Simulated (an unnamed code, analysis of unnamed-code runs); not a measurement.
# Where V_S puts its levels in the gap of Al2ZnS4 (Fd-3m)

Aim: at which Fermi levels does V_S in Al2ZnS4 (Fd-3m) change its charge? The model is a cell of 56 host atoms with 1 S taken out.

Program: the unnamed code. Level of theory: place-levels on PBEsol runs: charge-transition levels and formation energies with image-charge correction and potential alignment at the atomic sites; PAW set soft_1. Results are calculated unless marked as measured.

## 1. Starting point

The cell holds 55 atoms: 16 Al, 8 Zn and 31 S. Its edges and angles: a = 9.974 Å, b = 9.974 Å, c = 9.974 Å, α = 90.0°, β = 90.0°, γ = 90.0°. It derives from Al2ZnS4 (space group Fd-3m). Nearest the centre at fractional (0.384, 0.616, 0.616): Zn18 at 2.32 Å, Al1 at 2.41 Å, Al12 at 2.41 Å, Al6 at 2.41 Å, S32 at 3.27 Å, S55 at 3.27 Å, S50 at 3.27 Å, S40 at 3.53 Å.

Known beforehand: the electronic dielectric constant, 6.54, and the static one, 11.03, from a response run on this crystal (DFPT, PBEsol) at that run's own cell.

The cell's shortest repeat is 10.0 Å.

## 2. What was run first

A transition level is the Fermi level at which two charge states cost the same, so each charge needs its own total energy, at its own relaxed structure.

Each atom starts 0.05 Å or so off its site in a random direction: a symmetric start keeps its symmetry, and would miss off-centre moves and Jahn–Teller distortions. Forces are taken at the zone centre alone. The cell holds 1 electron fewer than the neutral one, with a uniform background that keeps it neutral on the whole. The electron count is odd, so at least one spin is unpaired; this run locks the moment at 1 μB.

The sampling was tested on the host first: at the k-points planned (1x1x1 Gamma-centred) its energy lies 0.037 eV an atom from the dense-mesh value, so the final energies take a denser sampling.

One of the inputs; charge, spin and start change from state to state.

The input, qp1_M1.relax_smeared/input.yaml:

```yaml
crystal:
  lattice:
    - [9.97351626, 0.0, 0.0]
    - [0.0, 9.97351626, 0.0]
    - [0.0, 0.0, 9.97351626]
  atoms:
    - { symbol: Al, position: [0.375, 0.375, 0.625] }
    - { symbol: Al, position: [0.375, 0.875, 0.125] }
    - { symbol: Al, position: [0.875, 0.375, 0.125] }
[... 3 atom lines left out ...]
    - { symbol: Al, position: [0.875, 0.125, 0.375] }
[... 5 atom lines left out ...]
    - { symbol: Al, position: [0.125, 0.375, 0.875] }
[... 2 atom lines left out ...]
    - { symbol: Al, position: [0.625, 0.875, 0.875] }
[... 2 atom lines left out ...]
    - { symbol: Zn, position: [0.75, 0.25, 0.75] }
[... 3 atom lines left out ...]
    - { symbol: Zn, position: [0.5, 0.0, 0.5] }
    - { symbol: Zn, position: [0.5, 0.5, 0.0] }
    - { symbol: S, position: [0.38407402, 0.11592598, 0.11592598] }
[... 3 atom lines left out ...]
    - { symbol: S, position: [0.36592598, 0.36592598, 0.86592598] }
    - { symbol: S, position: [0.36592598, 0.86592598, 0.36592598] }
[... 2 atom lines left out ...]
    - { symbol: S, position: [0.38407402, 0.38407402, 0.38407402] }
    - { symbol: S, position: [0.38407402, 0.88407402, 0.88407402] }
[... 6 atom lines left out ...]
    - { symbol: S, position: [0.13407402, 0.36592598, 0.63407402] }
[... 2 atom lines left out ...]
    - { symbol: S, position: [0.63407402, 0.86592598, 0.63407402] }
[... 1 atom line left out ...]
    - { symbol: S, position: [0.13407402, 0.63407402, 0.36592598] }
[... 1 atom line left out ...]
    - { symbol: S, position: [0.63407402, 0.63407402, 0.86592598] }
[... 1 atom line left out ...]
    - { symbol: S, position: [0.11592598, 0.88407402, 0.61592598] }
    - { symbol: S, position: [0.61592598, 0.38407402, 0.61592598] }
[... 2 atom lines left out ...]
    - { symbol: S, position: [0.11592598, 0.61592598, 0.88407402] }
[... 1 atom line left out ...]
    - { symbol: S, position: [0.61592598, 0.61592598, 0.38407402] }
  supercell: [1, 1, 1]
  defects: [{ vacancy: 25 }]
total_charge: 1
basis:
  ecutwfc: 420
  xc_grid: 2
hamiltonian:
  xc: pbesol
  pseudopotentials: { kind: paw, paw: { folder: soft_1 }, xc_functional: pbe }
kpoints:
  mp_grid: { grid: [1, 1, 1] }
magnetization:
  spin_polarized: true
  initial_magnetization: 1
  spin_locking: { lock_magnetization: hard }
scf:
  occupations: { method: fermi_dirac, width: 0.01 }
  max_iter: 80
output:
  forces: true
  charged_corrections: { epsilon: 6.54, static_epsilon: 11.03 }
relax:
  f_tol: 0.01
  max_steps: 80
  random_displacement: { amplitude: 0.05, seed: 3479 }
checkpoint:
  write: "../qp1_M1.relax_smeared.run"
  compress: false
  write_wavefunctions: true
  write_every: 100000
```

Command:

```sh
> dft run input.yaml --threads 4 --pin off --max-ram 11304MiB --backend cpu --events-out ev --progress --plain --runs-dir out
```

The relaxed structure is kept and the sampling changed to a 2×2×2 shifted mesh.

The run of this state that the levels use, under PBEsol:

The input, qp1_M1.point/input.yaml:

```yaml
crystal:
  checkpoint: "../qp1_M1.relax_smeared.run"
  host: checkpoint
total_charge: 1
basis:
  ecutwfc: 420
  xc_grid: 2
hamiltonian:
  xc: pbesol
  pseudopotentials: { kind: paw, paw: { folder: soft_1 }, xc_functional: pbe }
kpoints:
  mp_grid: { grid: [2, 2, 2], shift: [0.5, 0.5, 0.5] }
magnetization:
  spin_polarized: true
  initial_magnetization: 1
  spin_locking: { lock_magnetization: hard }
scf:
  occupations: { method: fermi_dirac, width: 0.01 }
  max_iter: 80
output:
  forces: true
  eigenvalues: true
  charged_corrections:
    epsilon: 6.54
    static_epsilon: 11.03
    defect_position: [0.384074, 0.615926, 0.615926]
  eigenstates: { localisation: true }
  populations: true
  efg: {}
checkpoint:
  read: "../qp1_M1.relax_smeared.run"
  write: "../qp1_M1.point.run"
  compress: false
  write_wavefunctions: false
  write_every: 100000
```

Relaxations under PBEsol at the zone centre alone; times on 4 threads of Arm Neoverse V2, shared host:

| charge | moment (μB) | occupations | outcome | steps | largest displacement against the far atoms (Å) | time |
| --- | --- | --- | --- | --- | --- | --- |
| 0 | 0 | fermi-dirac | converged | 9 | 0.97 | 45 s |
| +1 | 1 | fermi-dirac | converged | 5 | 0.21 | 52 s |
| +2 | 0 | fermi-dirac | converged | 7 | 0.67 | 38 s |

Single points under PBEsol at a 2×2×2 shifted mesh; times on 4 threads of Arm Neoverse V2, shared host:

```csv
charge,moment (μB),occupations,outcome,time
0,0,fermi-dirac,converged,91 s
+1,1,fermi-dirac,converged,2.9 min
+2,0,fermi-dirac,converged,62 s
```

Distances (Å) from the ideal centre to the nearest atoms after relaxation with PBEsol:

```csv
charge,moment (μB),1.,2.,3.,4.,5.,6.
0,0,Zn 1.36,Al 2.47,Al 2.48,Al 2.48,S 3.16,S 3.16
+1,1,Zn 2.42,Al 2.59,Al 2.60,Al 2.60,S 3.18,S 3.18
+2,0,Al 2.72,Al 2.72,Al 2.73,Zn 3.00,S 3.18,S 3.19
```

## 3. place-levels, PBEsol

A charged cell interacts with its images and the background, and its potential has another zero than the host's. place-levels removes the first by a point-charge model, screened by the static dielectric constant since the ions have relaxed around the charge, and the second by comparing potentials at atoms far from the defect.

The host is a run of the defect-free crystal in the same cutoffs, grids and k-points, so that basis and sampling errors cancel in part in the differences. Its band edges come from a run of the primitive cell that searches the zone for them. Chemical potentials are energies per atom of S (S12 rings, Pnnm, not the stable S8 form), run with the same functional and cutoff.

The input, levels.point.yaml:

```yaml
host:
  run: host.point.run
  levels_from: { run: edges.point.run }
states: [q0.point.run, qp1_M1.point.run, qp2.point.run]
geometry_from:
  q0.point.run: q0.relax_smeared.run
  qp1_M1.point.run: qp1_M1.relax_smeared.run
  qp2.point.run: qp2.relax_smeared.run
  host.point.run: host.relax.run
chemical_potentials:
  S:
    energy: -884.879195
    dataset: "<sha256 of the dataset>"
epsilon: 6.54
static_epsilon: 11.03
vertical:
  - { from: qp1_M1.point.run, to: qp1_M1.point_neutral.run }
  - { from: qp2.point.run, to: qp2.point_neutral.run }
```

Command:

```sh
> dft place-levels levels.point.yaml -- --threads 4 --pin off --max-ram 11304MiB
```

Numbers of over 12 decimals in the logs are rounded to 6 here.

The log of the run:

```text
[... repeated set-up lines and file paths are left out, and long positions are rounded to six places ...]
(+2/+1) 1.646 eV above the valence edge, 0.727 eV under the conduction edge; not on the lower envelope
(+1/0) 1.202 eV above the valence edge, 1.172 eV under the conduction edge; not on the lower envelope
(+2/0) 1.424 eV above the valence edge, 0.949 eV under the conduction edge: charges between them are lowest nowhere
formation energy of charge +2: +0.915 eV with the Fermi level at the valence edge
formation energy of charge +1: +2.561 eV with the Fermi level at the valence edge
formation energy of charge 0: +3.762 eV with the Fermi level at the valence edge
vertical +1 to 0: no energy, since no alignment is typed
  the change from vertical[0].from (qp1_M1.point.run) to vertical[0].to (qp1_M1.point_neutral.run): by its potential at epsilon 6.54 it stands at 0.364 0.636 0.636, with an rms radius of about 3.4 Å (2.0 2.0 2.0 Å across the planes of the cell's vectors); [...]
vertical +2 to 0: no energy, since no alignment is typed
  the change from vertical[1].from (qp2.point.run) to vertical[1].to (qp2.point_neutral.run): by its potential at epsilon 6.54 it stands at 0.344 0.656 0.656, with an rms radius of about 4.4 Å (2.5 2.5 2.5 Å across the planes of the cell's vectors); [...]
  edges by pbesol of host.levels_from (edges.point.run), its mesh sampled to repeats of 35.26 Å (the valence edge +0.101 eV and the conduction edge -0.305 eV from those of the host's own run), gap 2.373 eV; the host is sampled to repeats of 28.21 Å
  the defect's cells are sampled to repeats of 28.21 Å, like sampling
  charge +2: -62143.1742 eV with its correction of +0.223 eV, at epsilon 11.03, aligned at sites: -0.2608 eV, mean over 29 atomic sites at or beyond 4.99 Å from the host's site at [0.3842, 0.6158, 0.6158] by the defect at [0.3841, 0.6159, 0.6159], with [...]
  charge +1: -62135.3107 eV with its correction of -0.060 eV, at epsilon 11.03, aligned at sites: -0.2490 eV, mean over 29 atomic sites at or beyond 4.99 Å from the host's site at [0.3842, 0.6158, 0.6158] by the defect at [0.3841, 0.6159, 0.6159], with [...]
  charge 0: +0.036 eV for its dipole among its images, +0.000 omitted
  of states[2] (qp2.point.run): it parts from the run at its places by a charge that spreads by about 2.5 Å along one vector (1.7 Å or more is wide), by its potential at epsilon 6.54, taken for that of held ions (one typed too small widens it), where the cell [...]
  of states[1] (qp1_M1.point.run): it parts from the run at its places by a charge that spreads by about 2 Å along one vector (1.7 Å or more is wide), by its potential at epsilon 6.54, taken for that of held ions (one typed too small widens it), where the [...]
  of vertical[0].from (qp1_M1.point.run): it parts from the run at its places by a charge that spreads by about 2 Å along one vector (1.7 Å or more is wide), by its potential at epsilon 6.54, taken for that of held ions (one typed too small widens it), where [...]
  of vertical[1].from (qp2.point.run): its displacements don't fall off away from the defect: farther atoms stand 0.017 Å off the host's places. [...]
  of vertical[1].to (qp2.point_neutral.run): its displacements don't fall off away from the defect: farther atoms stand 0.017 Å off the host's places. [...]
```

Elapsed: 0.33 s, on 4 threads of Arm Neoverse V2, shared host.

Levels between the charges placed, in eV above the valence top:

```csv
,gap (eV),(+2/+1),(+1/0)
PBEsol,2.37,1.65,1.20
```

Corrections by state:

```
charge  moment (μB)  image terms and alignment (eV)  band filling (eV)  ε used  over the lowest of its charge, as the program ranks them, band filling apart (eV)
    +2          0.0                           0.223                  -   11.03                                                                              0.000
    +1          1.0                          -0.060                  -   11.03                                                                              0.000
     0          0.0                           0.036                  -       -                                                                              0.000
```

The charged structures listed were also run neutral, and place-levels reads from each pair, by the potential or the spins, how wide the charge is by which they differ; that can be the carrier of either run.

| charge | rms radius (Å) | spread where it is widest against the cell (Å) | wide from (Å) | reading |
| --- | --- | --- | --- | --- |
| +2 | 4.4 | 2.53 | 1.73 | wide |
| +1 | 3.4 | 1.98 | 1.73 | wide |

The neutral runs of these pairs need not share the spin of the lowest neutral state, and very wide values only mean spread over the cell.

From the program's caveats on the states, each cut to its opening words:

- charge +2: it parts from the run at its places by a charge that spreads by about 2.5 Å along one vector (1.7 Å or more is wide), by its potential at epsilon 6.54, taken [...]
- charge +2: its displacements don't fall off away from the defect: farther atoms stand 0.017 Å off the host's places
- charge +1 (1 μB): it parts from the run at its places by a charge that spreads by about 2 Å along one vector (1.7 Å or more is wide), by its potential at epsilon 6.54, taken for [...]

Chemical potentials of the elements' reference phases, run alike. Formation energy by charge state (elemental references; gap 2.37 eV):

| charge | at valence top (eV) | at conduction bottom (eV) | correction included (eV) |
| --- | --- | --- | --- |
| +2 | 0.91 | 5.66 | 0.22 |
| +1 | 2.56 | 4.93 | -0.06 |
| 0 | 3.76 | 3.76 | 0.04 |

```json
{"Fermi level (eV)": "0.00", "lowest formation energy (eV)": "0.91"}
{"Fermi level (eV)": "0.22", "lowest formation energy (eV)": "1.35"}
{"Fermi level (eV)": "0.43", "lowest formation energy (eV)": "1.78"}
{"Fermi level (eV)": "0.65", "lowest formation energy (eV)": "2.21"}
{"Fermi level (eV)": "0.86", "lowest formation energy (eV)": "2.64"}
{"Fermi level (eV)": "1.08", "lowest formation energy (eV)": "3.07"}
{"Fermi level (eV)": "1.30", "lowest formation energy (eV)": "3.51"}
{"Fermi level (eV)": "1.51", "lowest formation energy (eV)": "3.76"}
{"Fermi level (eV)": "1.73", "lowest formation energy (eV)": "3.76"}
{"Fermi level (eV)": "1.94", "lowest formation energy (eV)": "3.76"}
{"Fermi level (eV)": "2.16", "lowest formation energy (eV)": "3.76"}
{"Fermi level (eV)": "2.37", "lowest formation energy (eV)": "3.76"}
```

## 4. Effect of the sampling

The relaxations' own energies give the levels at their sampling, for comparison.

The input, levels.relax_mesh.yaml:

```yaml
host:
  run: host.relax.run
  levels_from: { run: edges.relax.run }
states: [q0.relax_smeared.run, qp1_M1.relax_smeared.run, qp2.relax_smeared.run]
chemical_potentials:
  S:
    energy: -884.879195
    dataset: "<sha256 of the dataset>"
```

Command:

```sh
> dft place-levels levels.relax_mesh.yaml -- --threads 4 --pin off --max-ram 11304MiB
```

The log of the run:

```text
[...]
formation energy of charge +2: +0.678 eV with the Fermi level at the valence edge
formation energy of charge +1: +2.021 eV with the Fermi level at the valence edge
formation energy of charge 0: +3.072 eV with the Fermi level at the valence edge
  edges by pbesol of host.levels_from (edges.relax.run), its mesh sampled to repeats of 35.26 Å (the valence edge -0.002 eV and the conduction edge -0.007 eV from those of the host's own run), gap 2.373 eV; the host is sampled to repeats of 9.97 Å
[... the lines on each state left out ...]
```

It took 0.13 s on 4 threads.

Levels between neighbouring charges, in eV above the valence top:

```
                       gap (eV)  (+2/+1)  (+1/0)
the zone centre alone      2.37     1.34    1.05
 a 2×2×2 shifted mesh      2.37     1.65    1.20
```

Going from the zone centre alone to a 2×2×2 shifted mesh moves the levels that carry no band-filling term by up to 0.30 eV and formation energies against the elements by up to 0.69 eV.

## 5. A changed set-up

In this try the input is made faulty on purpose, to show what that does.

A choice is tested by changing it alone.

levels.try0.yaml is levels.point.yaml with these lines changed:

```diff
-epsilon: 6.54
-static_epsilon: 11.03
+epsilon: 1.0001
+static_epsilon: 1.0001
```

Command:

```sh
> dft place-levels levels.try0.yaml -- --threads 4 --pin off --max-ram 11304MiB
```

The log of the run:

```text
(+2/+1) 0.353 eV beneath the valence edge (-1.877 eV without the band-filling correction), in the valence band
(+1/0) 0.003 eV beneath the valence edge, in the valence band
formation energy of charge +2: +4.086 eV with the Fermi level at the valence edge
formation energy of charge +1: +3.733 eV with the Fermi level at the valence edge
formation energy of charge 0: +3.730 eV with the Fermi level at the valence edge
vertical +1 to 0: no energy, since no alignment is typed
vertical +2 to 0: no energy, since no alignment is typed
[...]
[... the lines on each state left out ...]
```

Elapsed: 0.34 s, on 4 threads of Arm Neoverse V2, shared host.

The change: no screening of the image charge.

Levels in eV above the valence top; the changed ones are not the defect's:

```
           gap (eV)  (+2/+1)  (+1/0)
  changed      2.37    -0.35    0.00
as set up      2.37     1.65    1.20
```

The largest shift is 2.00 eV, band-filling terms included.

## 6. Results

* gap of the host: 2.37 eV (PBEsol)
* level (plus 2/plus 1): 1.65 eV above the valence top, not a change between lowest states
* level (plus 1/0): 1.20 eV above the valence top, not a change between lowest states
* level (plus 2/0): 1.42 eV above the valence top
* lowest of the charges placed, just above the valence top (0.02 eV): +2
* lowest of the charges placed, just below the conduction bottom (0.02 eV): 0
* lowest formation energy at mid-gap of the charges run, elemental references: 3.29 eV

In words: Of the charges placed (0, +1 and +2), the lowest changes at 1.42 eV (+2/0) above the valence top, in a gap of 2.37 eV. (+2/0) passes over charge +1, which lies 0.22 eV above the two there; a lower structure or spin state of it, if missed, would change that. Charges above +2 and below 0 were not placed, so these runs say nothing of levels that involve them. States placed: +2 at 0 μB; +1 at 1 μB; 0 at 0 μB. Other spin states or structures, where not listed, weren't placed. Going from the zone centre alone to a 2×2×2 shifted mesh moves the levels that carry no band-filling term by up to 0.30 eV and formation energies against the elements by up to 0.69 eV. Limits: PBEsol makes the gap too small and tends to spread out bound carriers; force components of up to 0.12 eV/Å remain in a run at the final settings.

[Logs are printed without paths, hosts, clocks, repeated set-up lines and the standing remarks that a program may print on its own settings, such as how far it seeks lower states.]

[Hosts, paths, dates, database ids (printed as entryN), source tags and the programs' standing remarks are cut or masked in the printed files.]

[Where a table of states has a column of steps, it counts the stored structures, which are thinned; the runs took as many ionic steps or more.]

[A defect's name tells the site on which it was built; relaxed atoms can leave that site.]

[For some hosts the program warned that the k-mesh of the response run may be too coarse for force constants and the static dielectric constant; such warnings are not shown here.]
